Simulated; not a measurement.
Computed results, one entry a study.

### YbSn (P4/mmm): the cell at rest

Symmetry: P4/mmm, No. 123, tetragonal system. Conventional cell: a = 3.387 Å, b = 3.387 Å, c = 4.380 Å, α = 90.00°, β = 90.00°, γ = 90.00°. Nearest to Yb lie 8 Sn at 3.25 Å and 4 Yb at 3.39 Å. Sn has 8 Yb at 3.25 Å and 4 Sn at 3.39 Å nearest. Farther neighbours are not listed.

```xyz
2
Lattice="3.3870 0.0000 0.0000 0.0000 3.3870 0.0000 0.0000 0.0000 4.3801" Properties=species:S:1:pos:R:3 pbc="T T T"
Yb    1.6935    1.6935    2.1900
Sn    0.0000    0.0000    0.0000
```

```
method                                       : DFT PBEsol, scalar-relativistic, plane waves, PAW
program                                      : unnamed code
settings of one run                          : cutoff 420 eV, 12×12×12 k-mesh, Methfessel-Paxton occupations, smearing width 0.2 eV
cost                                         : 3 runs, 38 s in all on 4 threads of Arm Neoverse V1, shared host (the runs of this entry)
notes                                        : The runs are without spin polarisation, although Yb often carries a moment. The 4f shell is treated without a U, so valence and screening may be off. Spin-orbit coupling is left out, which can matter for the heavy elements here.
space group after relaxation (within 0.01 Å) : P4/mmm
lattice constant a                           : 3.387 Å
lattice constant b                           : 3.387 Å
lattice constant c                           : 4.380 Å
volume per atom                              : 25.1 Å³
```

The forces vanish by symmetry and the pressure is -0.006 GPa, within the tolerances set. The cell now holds 25.12 Å³/atom. The relaxation keeps the symmetry of its start, so it says nothing on stability against lower symmetry.

[Logs are printed without paths, hosts, clocks, repeated set-up lines and the standing remarks that a program may print on its own settings, such as how far it seeks lower states.]

[Hosts, paths, dates, database ids (printed as entryN), source tags and the programs' standing remarks are cut or masked in the printed files.]
